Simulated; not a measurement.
**FeS2 (Marcasite): what the settings do to the optical spectrum**

Aim: to see which settings the spectrum of FeS2 (Marcasite) depends on, and what each costs. The cell comes from an older database entry, whose edges can differ from later determinations, mostly by under a per cent.

Method: DFT, PBE, plane-wave PAW, default files, scalar-relativistic, independent-particle optical response without local fields.

The database entry behind the starting cell differs from later determinations by our own check (an axis about 0.6 % short against later determinations), so it need not match the best structure at ambient conditions.

## (1) The starting structure

The structure is orthorhombic, space group Pnnm (No. 58). The conventional cell has a = 4.440 Å, b = 5.390 Å, c = 3.370 Å, α = 90.00°, β = 90.00°, γ = 90.00°. Nearest to Fe lie 6 S at 2.21 to 2.24 Å. S has 3 Fe at 2.21 to 2.24 Å and 1 S at 2.25 Å nearest. Farther neighbours and most contacts between anions are not listed.

## (2) Spectrum

The spectrum is a sum over vertical transitions between filled and empty bands at the fixed density, so many empty bands are needed.

input.yaml

```yaml
crystal:
  lattice:
    - [4.44, 0.0, 0.0]
    - [0.0, 5.39, 0.0]
    - [0.0, 0.0, 3.37]
  atoms:
    - { symbol: Fe, position: [0.5, 0.5, 0.5] }
    - { symbol: Fe, position: [0.0, 0.0, 0.0] }
    - { symbol: S, position: [0.703, 0.125, 0.5] }
    - { symbol: S, position: [0.797, 0.625, 0.0] }
    - { symbol: S, position: [0.297, 0.875, 0.5] }
    - { symbol: S, position: [0.203, 0.375, 0.0] }
kpoints:
  mp_grid: { grid: [6, 5, 7] }
scf:
  occupations: { method: fixed }
hamiltonian:
  xc: pbe
  pseudopotentials: { kind: paw }
output:
  optics:
    e_range: [0, 14]
    de: 0.05
    sigma: 0.1
    nscf_kmesh: { grid: [8, 6, 10] }
    bands: { spectra_wanted_up_to: 14 }
```

Launch:

```bash
$ dft run input.yaml --threads 4 --pin off --max-ram 8192MiB --backend cpu --events-out ev --progress --plain --runs-dir out
```

Numbers of over 12 decimals in the logs are rounded to 6 here.

The program printed:

```text
[...]
Crystal: 6 atoms, lattice volume = 80.649 Å³
Basis set: ecut = 420 eV, 1587 PW (Γ)
Bands: 34, of which v1, the nominal top of the filled ones, is band 28 counted from 1 (27 counted from 0)
[...]
Space group: Pnnm (ITA 58), of the structure as read, at distance tolerance 4.3e-5 Å
k-points: 48 of 210
[...]
preconditioner: auto → Resta (q_TF=auto, 2.567 Å⁻¹)  ε∞=13.2  [insulator: Δε(μ)=0.954 eV  Ē_g=7.497 eV  n_scr=20 (ndim 8)  ℏωp=26.2 eV  f_vac=0.000  ε∞_Penn≈13.2]
[...]
SCF 1 converged in 12 iterations: F = -12572.405755 eV  dr2 = 4.65e-12
[...]
SCF converged after 12 iterations
Free energy (F): -12572.405755 eV
[...]
Fermi energy:    12.674831 eV
[...]
(head of the table of spectra)
# eps_inf(xx yy zz) = 22.284359 20.703570 18.694609
# eps_inf_bands = all
# eps_inf_summed_bands(xx yy zz) = 22.188564 20.610983 18.600491
# eps_inf_completed(xx yy zz) = 22.284359 20.703570 18.694609
# k_sum = mesh_cells
# eps2_relative_error = 0.0010
# eps_inf_relative_error = 0.0038
# f_sum_n_eff(xx yy zz) = 30.851566 31.011304 30.801165 of n_electrons = 56.000000
# f_sum_n_eff_momentum_only(xx yy zz) = 32.566717 32.679240 32.436787
# n_bands = 60
# n_bands_set_by = photon_energy
# valid_up_to_ev = 19.551221
# evaluated_top_ev = 109.650000
# all_electron_strengths = true
# band_completion = completed
# lanczos_steps = 8
# wanted_up_to_ev = 14.000000
# change_inside_cells = 0.0002 (estimated)
```

Run time: 2.7 min. Hardware: 4 threads of AMD EPYC (Zen 3), shared host; peak memory 2.5 GiB; 8.9 min of CPU time.

This run has no spin polarisation, although Fe can carry a moment.

Numbers from this step:

| Property | Result |
| --- | --- |
| electronic dielectric constant ε∞, mean over x, y and z (by symmetry where fewer were run) | 20.56 |
| absorption onset, first axis (α over 10⁴ cm⁻¹, or the direct gap if that lies higher) | 1.173 eV |
| main peak of Im epsilon, first axis | 2.671 eV |
| photocurrent from vertical transitions in a film 500 nm thick on a perfect mirror (two passes), AM1.5G, no front reflection, all carriers collected | 41.33 mA/cm² |
| least direct gap on the mesh | 1.173 eV |
| bands summed | 60 |
| spectra valid up to | 19.55 eV |
| program's estimate of the k-sum error in Im epsilon | 0.1 % |
| electrons in the f-sum | 30.85 |

The Im ε has structure finer than the step of the table below, so its rows give means over 0.25 eV, whole bins alone (the curve runs from 0 to 14 eV). Peaks (eV: height): E ∥ x 1.350: 17.0, 2.650: 29.1; E ∥ y 2.650: 34.6, 9.250: 8.44; E ∥ z 2.350: 25.1, 3.050: 21.4, 4.000: 19.3, 9.750: 7.87.

Im ε against photon energy; means over each step:

| photon energy (eV) | E ∥ x | E ∥ y | E ∥ z |
| --- | --- | --- | --- |
| 0.75 | 3.8e-4 | 4.2e-5 | 8.9e-5 |
| 1.00 | 1.40 | 0.396 | 0.635 |
| 1.25 | 13.9 | 5.05 | 8.01 |
| 1.50 | 13.8 | 6.44 | 9.22 |
| 1.75 | 14.2 | 10.5 | 9.38 |
| 2.00 | 16.8 | 19.0 | 16.0 |
| 2.25 | 21.1 | 28.1 | 24.2 |
| 2.50 | 27.3 | 31.9 | 21.9 |
| 2.75 | 27.9 | 33.2 | 19.0 |
| 3.00 | 25.0 | 25.3 | 20.8 |
| 3.25 | 19.5 | 19.5 | 18.3 |
| 3.50 | 16.6 | 16.0 | 15.8 |
| 3.75 | 17.3 | 16.0 | 14.4 |
| 4.00 | 15.8 | 14.3 | 18.8 |
| 4.25 | 13.0 | 12.7 | 14.5 |
| 4.50 | 12.3 | 11.3 | 8.32 |
| 4.75 | 10.5 | 11.4 | 6.98 |
| 5.00 | 10.6 | 11.0 | 7.26 |
| 5.25 | 12.6 | 10.8 | 6.96 |
| 5.50 | 11.4 | 9.34 | 7.39 |
| 5.75 | 9.45 | 8.39 | 7.30 |
| 6.00 | 8.82 | 7.46 | 6.50 |
| 6.25 | 8.34 | 6.60 | 5.93 |
| 6.50 | 8.53 | 6.19 | 5.51 |
| 6.75 | 7.95 | 5.50 | 5.09 |
| 7.00 | 6.69 | 4.82 | 4.50 |
| 7.25 | 6.10 | 4.34 | 4.60 |
| 7.50 | 5.81 | 4.67 | 5.40 |
| 7.75 | 5.70 | 4.21 | 6.10 |
| 8.00 | 5.91 | 4.40 | 5.10 |
| 8.25 | 5.95 | 4.33 | 4.74 |
| 8.50 | 6.13 | 4.47 | 4.07 |
| 8.75 | 5.87 | 5.20 | 3.65 |
| 9.00 | 5.47 | 7.14 | 3.86 |
| 9.25 | 5.43 | 8.25 | 4.54 |
| 9.50 | 5.97 | 7.22 | 5.82 |
| 9.75 | 5.66 | 6.47 | 7.63 |
| 10.00 | 5.21 | 7.43 | 7.77 |
| 10.25 | 4.84 | 7.85 | 7.30 |
| 10.50 | 4.65 | 6.84 | 6.83 |
| 10.75 | 4.55 | 5.87 | 6.20 |
| 11.00 | 4.62 | 5.18 | 5.49 |
| 11.25 | 4.72 | 4.41 | 5.05 |
| 11.50 | 4.08 | 3.84 | 4.59 |
| 11.75 | 3.47 | 3.18 | 4.78 |
| 12.00 | 3.15 | 2.82 | 4.85 |
| 12.25 | 2.85 | 2.62 | 4.66 |
| 12.50 | 2.61 | 2.61 | 4.17 |
| 12.75 | 2.45 | 2.80 | 3.83 |
| 13.00 | 2.49 | 2.82 | 3.69 |
| 13.25 | 2.43 | 2.66 | 3.58 |
| 13.50 | 2.26 | 2.44 | 3.45 |
| 13.75 | 2.01 | 2.30 | 3.27 |

## (3) Scissors of 0.4 eV

The gap is opened by hand; the transitions move up and the static response falls.

Changes to input.yaml since step 2:

```diff
@@ -24,2 +24,3 @@
     sigma: 0.1
+    scissors: 0.4
     nscf_kmesh: { grid: [8, 6, 10] }
```

The program printed:

```text
[...]
Crystal: 6 atoms, lattice volume = 80.649 Å³
Basis set: ecut = 420 eV, 1587 PW (Γ)
Bands: 34, of which v1, the nominal top of the filled ones, is band 28 counted from 1 (27 counted from 0)
[...]
k-points: 48 of 210
[...]
SCF 1 converged in 12 iterations: F = -12572.405755 eV  dr2 = 4.65e-12
[...]
SCF converged after 12 iterations
Free energy (F): -12572.405755 eV
[...]
Fermi energy:    12.674831 eV
[...]
(head of the table of spectra)
# eps_inf(xx yy zz) = 19.547617 18.364213 16.547750
# eps_inf_bands = all
# eps_inf_summed_bands(xx yy zz) = 19.448796 18.269778 16.451534
# eps_inf_completed(xx yy zz) = 19.547617 18.364213 16.547750
# k_sum = mesh_cells
# eps2_relative_error = 0.0010
# eps_inf_relative_error = 0.0038
# f_sum_n_eff(xx yy zz) = 30.692875 30.888450 30.679473 of n_electrons = 56.000000
# f_sum_n_eff_momentum_only(xx yy zz) = 32.424182 32.530601 32.309751
# n_bands = 59
# n_bands_set_by = photon_energy
# valid_up_to_ev = 19.596490
# evaluated_top_ev = 109.850000
# all_electron_strengths = true
# band_completion = completed
# lanczos_steps = 8
# wanted_up_to_ev = 14.000000
# change_inside_cells = 0.0002 (estimated)
```

Run time: 2.6 min. Hardware: 4 threads; peak memory 2.5 GiB; 8.7 min of CPU time.

This step gave:

```
electronic dielectric constant ε∞, mean over x, y and z (by symmetry where fewer were run)                                                          : 18.15
absorption onset, first axis (α over 10⁴ cm⁻¹, or the direct gap if that lies higher)                                                               : 1.573 eV
main peak of Im epsilon, first axis                                                                                                                 : 3.071 eV
photocurrent from vertical transitions in a film 500 nm thick on a perfect mirror (two passes), AM1.5G, no front reflection, all carriers collected : 26.45 mA/cm²
least direct gap on the mesh                                                                                                                        : 1.573 eV
bands summed                                                                                                                                        : 59
spectra valid up to                                                                                                                                 : 19.60 eV
electrons in the f-sum                                                                                                                              : 30.69
```

The Im ε, E ∥ x has structure finer than the step of the table below, so its rows give means over 0.25 eV, whole bins alone (the curve runs from 0 to 14 eV). Peaks (eV: height): base run 1.350: 17.0, 2.650: 29.1; scissors of 0.4 eV 1.750: 17.0, 3.050: 29.1.

The runs together, line E ∥ x. Im ε, E ∥ x against photon energy; means over each step:

| photon energy (eV) | base run | scissors of 0.4 eV |
| --- | --- | --- |
| 0.75 | 3.8e-4 | 0 |
| 1.00 | 1.40 | 0 |
| 1.25 | 13.9 | 0.0273 |
| 1.50 | 13.8 | 5.56 |
| 1.75 | 14.2 | 16.1 |
| 2.00 | 16.8 | 12.1 |
| 2.25 | 21.1 | 16.5 |
| 2.50 | 27.3 | 17.1 |
| 2.75 | 27.9 | 24.6 |
| 3.00 | 25.0 | 28.2 |
| 3.25 | 19.5 | 26.6 |
| 3.50 | 16.6 | 23.3 |
| 3.75 | 17.3 | 17.8 |
| 4.00 | 15.8 | 16.2 |
| 4.25 | 13.0 | 17.8 |
| 4.50 | 12.3 | 14.1 |
| 4.75 | 10.5 | 12.6 |
| 5.00 | 10.6 | 11.8 |
| 5.25 | 12.6 | 9.96 |
| 5.50 | 11.4 | 11.7 |
| 5.75 | 9.45 | 12.5 |
| 6.00 | 8.82 | 10.4 |
| 6.25 | 8.34 | 9.17 |
| 6.50 | 8.53 | 8.51 |
| 6.75 | 7.95 | 8.47 |
| 7.00 | 6.69 | 8.39 |
| 7.25 | 6.10 | 7.47 |
| 7.50 | 5.81 | 6.36 |
| 7.75 | 5.70 | 5.99 |
| 8.00 | 5.91 | 5.72 |
| 8.25 | 5.95 | 5.83 |
| 8.50 | 6.13 | 5.78 |
| 8.75 | 5.87 | 6.21 |
| 9.00 | 5.47 | 5.94 |
| 9.25 | 5.43 | 5.76 |
| 9.50 | 5.97 | 5.35 |
| 9.75 | 5.66 | 5.66 |
| 10.00 | 5.21 | 5.96 |
| 10.25 | 4.84 | 5.44 |
| 10.50 | 4.65 | 5.07 |
| 10.75 | 4.55 | 4.72 |
| 11.00 | 4.62 | 4.62 |
| 11.25 | 4.72 | 4.57 |
| 11.50 | 4.08 | 4.67 |
| 11.75 | 3.47 | 4.58 |
| 12.00 | 3.15 | 3.76 |
| 12.25 | 2.85 | 3.35 |
| 12.50 | 2.61 | 3.01 |
| 12.75 | 2.45 | 2.76 |
| 13.00 | 2.49 | 2.52 |
| 13.25 | 2.43 | 2.45 |
| 13.50 | 2.26 | 2.48 |
| 13.75 | 2.01 | 2.39 |

ε∞ goes from 20.6 to 18.2, the least direct gap goes from 1.17 to 1.57 eV, the onset goes from 1.17 to 1.57 eV and the main peak goes from 2.67 to 3.07 eV, at about the same cost.

## (4) Scissors of 0.8 eV

A scissors shift moves all empty bands up rigidly, as a cheap stand-in for the quasiparticle correction.

Changes to input.yaml since step 3:

```diff
@@ -24,3 +24,3 @@
     sigma: 0.1
-    scissors: 0.4
+    scissors: 0.8
     nscf_kmesh: { grid: [8, 6, 10] }
```

The program printed:

```text
[...]
Crystal: 6 atoms, lattice volume = 80.649 Å³
Basis set: ecut = 420 eV, 1587 PW (Γ)
Bands: 34, of which v1, the nominal top of the filled ones, is band 28 counted from 1 (27 counted from 0)
[...]
k-points: 48 of 210
[...]
SCF 1 converged in 12 iterations: F = -12572.405755 eV  dr2 = 4.65e-12
[...]
SCF converged after 12 iterations
Free energy (F): -12572.405755 eV
[...]
Fermi energy:    12.674831 eV
[...]
(head of the table of spectra)
# eps_inf(xx yy zz) = 17.543147 16.596145 14.949249
# eps_inf_bands = all
# eps_inf_summed_bands(xx yy zz) = 17.441362 16.499066 14.850531
# eps_inf_completed(xx yy zz) = 17.543147 16.596145 14.949249
# k_sum = mesh_cells
# eps2_relative_error = 0.0010
# eps_inf_relative_error = 0.0038
# f_sum_n_eff(xx yy zz) = 30.546436 30.755686 30.550580 of n_electrons = 56.000000
# f_sum_n_eff_momentum_only(xx yy zz) = 32.281959 32.362635 32.152827
# n_bands = 58
# n_bands_set_by = photon_energy
# valid_up_to_ev = 18.978729
# evaluated_top_ev = 109.650000
# all_electron_strengths = true
# band_completion = completed
# lanczos_steps = 8
# wanted_up_to_ev = 14.000000
# change_inside_cells = 0.0002 (estimated)
```

The job ended after 2.5 min (4 threads; peak memory 2.5 GiB).

This step gave:

- electronic dielectric constant ε∞, mean over x, y and z (by symmetry where fewer were run): 16.36
- absorption onset, first axis (α over 10⁴ cm⁻¹, or the direct gap if that lies higher): 1.973 eV
- main peak of Im epsilon, first axis: 3.471 eV
- photocurrent from vertical transitions in a film 500 nm thick on a perfect mirror (two passes), AM1.5G, no front reflection, all carriers collected: 15.20 mA/cm²
- least direct gap on the mesh: 1.973 eV
- bands summed: 58
- spectra valid up to: 18.98 eV
- electrons in the f-sum: 30.55

The Im ε, E ∥ x has structure finer than the step of the table below, so its rows give means over 0.25 eV, whole bins alone (the curve runs from 0 to 14 eV). Peaks (eV: height): base run 1.350: 17.0, 2.650: 29.1; scissors of 0.8 eV 2.150: 17.0, 3.450: 29.1.

The runs together, line E ∥ x. The Im ε, E ∥ x by photon energy; means over each step:

| photon energy (eV) | base run | scissors of 0.8 eV |
| --- | --- | --- |
| 0.75 | 3.8e-4 | 0 |
| 1.00 | 1.40 | 0 |
| 1.25 | 13.9 | 0 |
| 1.50 | 13.8 | 0 |
| 1.75 | 14.2 | 0.502 |
| 2.00 | 16.8 | 11.5 |
| 2.25 | 21.1 | 14.9 |
| 2.50 | 27.3 | 13.0 |
| 2.75 | 27.9 | 17.0 |
| 3.00 | 25.0 | 19.4 |
| 3.25 | 19.5 | 26.7 |
| 3.50 | 16.6 | 28.3 |
| 3.75 | 17.3 | 25.5 |
| 4.00 | 15.8 | 20.7 |
| 4.25 | 13.0 | 16.9 |
| 4.50 | 12.3 | 16.8 |
| 4.75 | 10.5 | 16.7 |
| 5.00 | 10.6 | 13.2 |
| 5.25 | 12.6 | 12.4 |
| 5.50 | 11.4 | 11.0 |
| 5.75 | 9.45 | 10.2 |
| 6.00 | 8.82 | 12.5 |
| 6.25 | 8.34 | 11.8 |
| 6.50 | 8.53 | 9.68 |
| 6.75 | 7.95 | 8.95 |
| 7.00 | 6.69 | 8.34 |
| 7.25 | 6.10 | 8.55 |
| 7.50 | 5.81 | 8.14 |
| 7.75 | 5.70 | 6.93 |
| 8.00 | 5.91 | 6.17 |
| 8.25 | 5.95 | 5.86 |
| 8.50 | 6.13 | 5.68 |
| 8.75 | 5.87 | 5.93 |
| 9.00 | 5.47 | 5.83 |
| 9.25 | 5.43 | 6.22 |
| 9.50 | 5.97 | 5.89 |
| 9.75 | 5.66 | 5.56 |
| 10.00 | 5.21 | 5.36 |
| 10.25 | 4.84 | 5.89 |
| 10.50 | 4.65 | 5.78 |
| 10.75 | 4.55 | 5.27 |
| 11.00 | 4.62 | 4.92 |
| 11.25 | 4.72 | 4.67 |
| 11.50 | 4.08 | 4.57 |
| 11.75 | 3.47 | 4.60 |
| 12.00 | 3.15 | 4.73 |
| 12.25 | 2.85 | 4.26 |
| 12.50 | 2.61 | 3.54 |
| 12.75 | 2.45 | 3.23 |
| 13.00 | 2.49 | 2.89 |
| 13.25 | 2.43 | 2.66 |
| 13.50 | 2.26 | 2.46 |
| 13.75 | 2.01 | 2.47 |

ε∞ goes from 20.6 to 16.4, the least direct gap goes from 1.17 to 1.97 eV, the onset goes from 1.17 to 1.97 eV and the main peak goes from 2.67 to 3.47 eV, at about the same cost.

## (5) Scissors of 1.2 eV

Changes to input.yaml since step 4:

```diff
@@ -24,3 +24,3 @@
     sigma: 0.1
-    scissors: 0.8
+    scissors: 1.2
     nscf_kmesh: { grid: [8, 6, 10] }
```

The program printed:

```text
[...]
Crystal: 6 atoms, lattice volume = 80.649 Å³
Basis set: ecut = 420 eV, 1587 PW (Γ)
Bands: 34, of which v1, the nominal top of the filled ones, is band 28 counted from 1 (27 counted from 0)
[...]
k-points: 48 of 210
[...]
SCF 1 converged in 12 iterations: F = -12572.405755 eV  dr2 = 4.65e-12
[...]
SCF converged after 12 iterations
Free energy (F): -12572.405755 eV
[...]
Fermi energy:    12.674831 eV
[...]
(head of the table of spectra)
# eps_inf(xx yy zz) = 15.988980 15.198020 13.696503
# eps_inf_bands = all
# eps_inf_summed_bands(xx yy zz) = 15.883727 15.097642 13.595322
# eps_inf_completed(xx yy zz) = 15.988980 15.198020 13.696503
# k_sum = mesh_cells
# eps2_relative_error = 0.0010
# eps_inf_relative_error = 0.0039
# f_sum_n_eff(xx yy zz) = 30.386077 30.599077 30.423134 of n_electrons = 56.000000
# f_sum_n_eff_momentum_only(xx yy zz) = 32.103684 32.176505 32.000419
# n_bands = 57
# n_bands_set_by = photon_energy
# valid_up_to_ev = 18.579415
# evaluated_top_ev = 109.900000
# all_electron_strengths = true
# band_completion = completed
# lanczos_steps = 8
# wanted_up_to_ev = 14.000000
# change_inside_cells = 0.0002 (estimated)
```

Run time: 2.7 min. Hardware: 4 threads; peak memory 2.5 GiB; 8.5 min of CPU time.

Numbers from this step:

| Quantity | Value |
| --- | --- |
| electronic dielectric constant ε∞, mean over x, y and z (by symmetry where fewer were run) | 14.96 |
| absorption onset, first axis (α over 10⁴ cm⁻¹, or the direct gap if that lies higher) | 2.373 eV |
| main peak of Im epsilon, first axis | 3.871 eV |
| photocurrent from vertical transitions in a film 500 nm thick on a perfect mirror (two passes), AM1.5G, no front reflection, all carriers collected | 7.876 mA/cm² |
| least direct gap on the mesh | 2.373 eV |
| bands summed | 57 |
| spectra valid up to | 18.58 eV |
| electrons in the f-sum | 30.39 |

The Im ε, E ∥ x has structure finer than the step of the table below, so its rows give means over 0.25 eV, whole bins alone (the curve runs from 0 to 14 eV). Peaks (eV: height): base run 1.350: 17.0, 2.650: 29.1; scissors of 1.2 eV 2.550: 17.0, 3.850: 29.1.

The runs together, line E ∥ x. Im ε, E ∥ x against photon energy; means over each step:

| photon energy (eV) | base run | scissors of 1.2 eV |
| --- | --- | --- |
| 0.75 | 3.8e-4 | 0 |
| 1.00 | 1.40 | 0 |
| 1.25 | 13.9 | 0 |
| 1.50 | 13.8 | 0 |
| 1.75 | 14.2 | 0 |
| 2.00 | 16.8 | 0.00389 |
| 2.25 | 21.1 | 3.09 |
| 2.50 | 27.3 | 15.5 |
| 2.75 | 27.9 | 12.7 |
| 3.00 | 25.0 | 15.6 |
| 3.25 | 19.5 | 16.8 |
| 3.50 | 16.6 | 23.0 |
| 3.75 | 17.3 | 27.8 |
| 4.00 | 15.8 | 27.3 |
| 4.25 | 13.0 | 24.3 |
| 4.50 | 12.3 | 18.5 |
| 4.75 | 10.5 | 16.3 |
| 5.00 | 10.6 | 17.7 |
| 5.25 | 12.6 | 14.9 |
| 5.50 | 11.4 | 12.8 |
| 5.75 | 9.45 | 12.1 |
| 6.00 | 8.82 | 10.1 |
| 6.25 | 8.34 | 11.2 |
| 6.50 | 8.53 | 12.6 |
| 6.75 | 7.95 | 10.9 |
| 7.00 | 6.69 | 9.29 |
| 7.25 | 6.10 | 8.66 |
| 7.50 | 5.81 | 8.40 |
| 7.75 | 5.70 | 8.47 |
| 8.00 | 5.91 | 7.73 |
| 8.25 | 5.95 | 6.50 |
| 8.50 | 6.13 | 6.05 |
| 8.75 | 5.87 | 5.76 |
| 9.00 | 5.47 | 5.75 |
| 9.25 | 5.43 | 5.84 |
| 9.50 | 5.97 | 6.10 |
| 9.75 | 5.66 | 6.02 |
| 10.00 | 5.21 | 5.83 |
| 10.25 | 4.84 | 5.40 |
| 10.50 | 4.65 | 5.53 |
| 10.75 | 4.55 | 5.99 |
| 11.00 | 4.62 | 5.55 |
| 11.25 | 4.72 | 5.14 |
| 11.50 | 4.08 | 4.77 |
| 11.75 | 3.47 | 4.64 |
| 12.00 | 3.15 | 4.56 |
| 12.25 | 2.85 | 4.64 |
| 12.50 | 2.61 | 4.68 |
| 12.75 | 2.45 | 3.91 |
| 13.00 | 2.49 | 3.41 |
| 13.25 | 2.43 | 3.08 |
| 13.50 | 2.26 | 2.80 |
| 13.75 | 2.01 | 2.56 |

ε∞ goes from 20.6 to 15.0, the least direct gap goes from 1.17 to 2.37 eV, the onset goes from 1.17 to 2.37 eV and the main peak goes from 2.67 to 3.87 eV, at about the same cost.

(Continued in part 2 of 2.)

[Logs are printed without paths, hosts, clocks, repeated set-up lines and the standing remarks that a program may print on its own settings, such as how far it seeks lower states.]

[Hosts, paths, dates, database ids (printed as entryN), source tags and the programs' standing remarks are cut or masked in the printed files.]
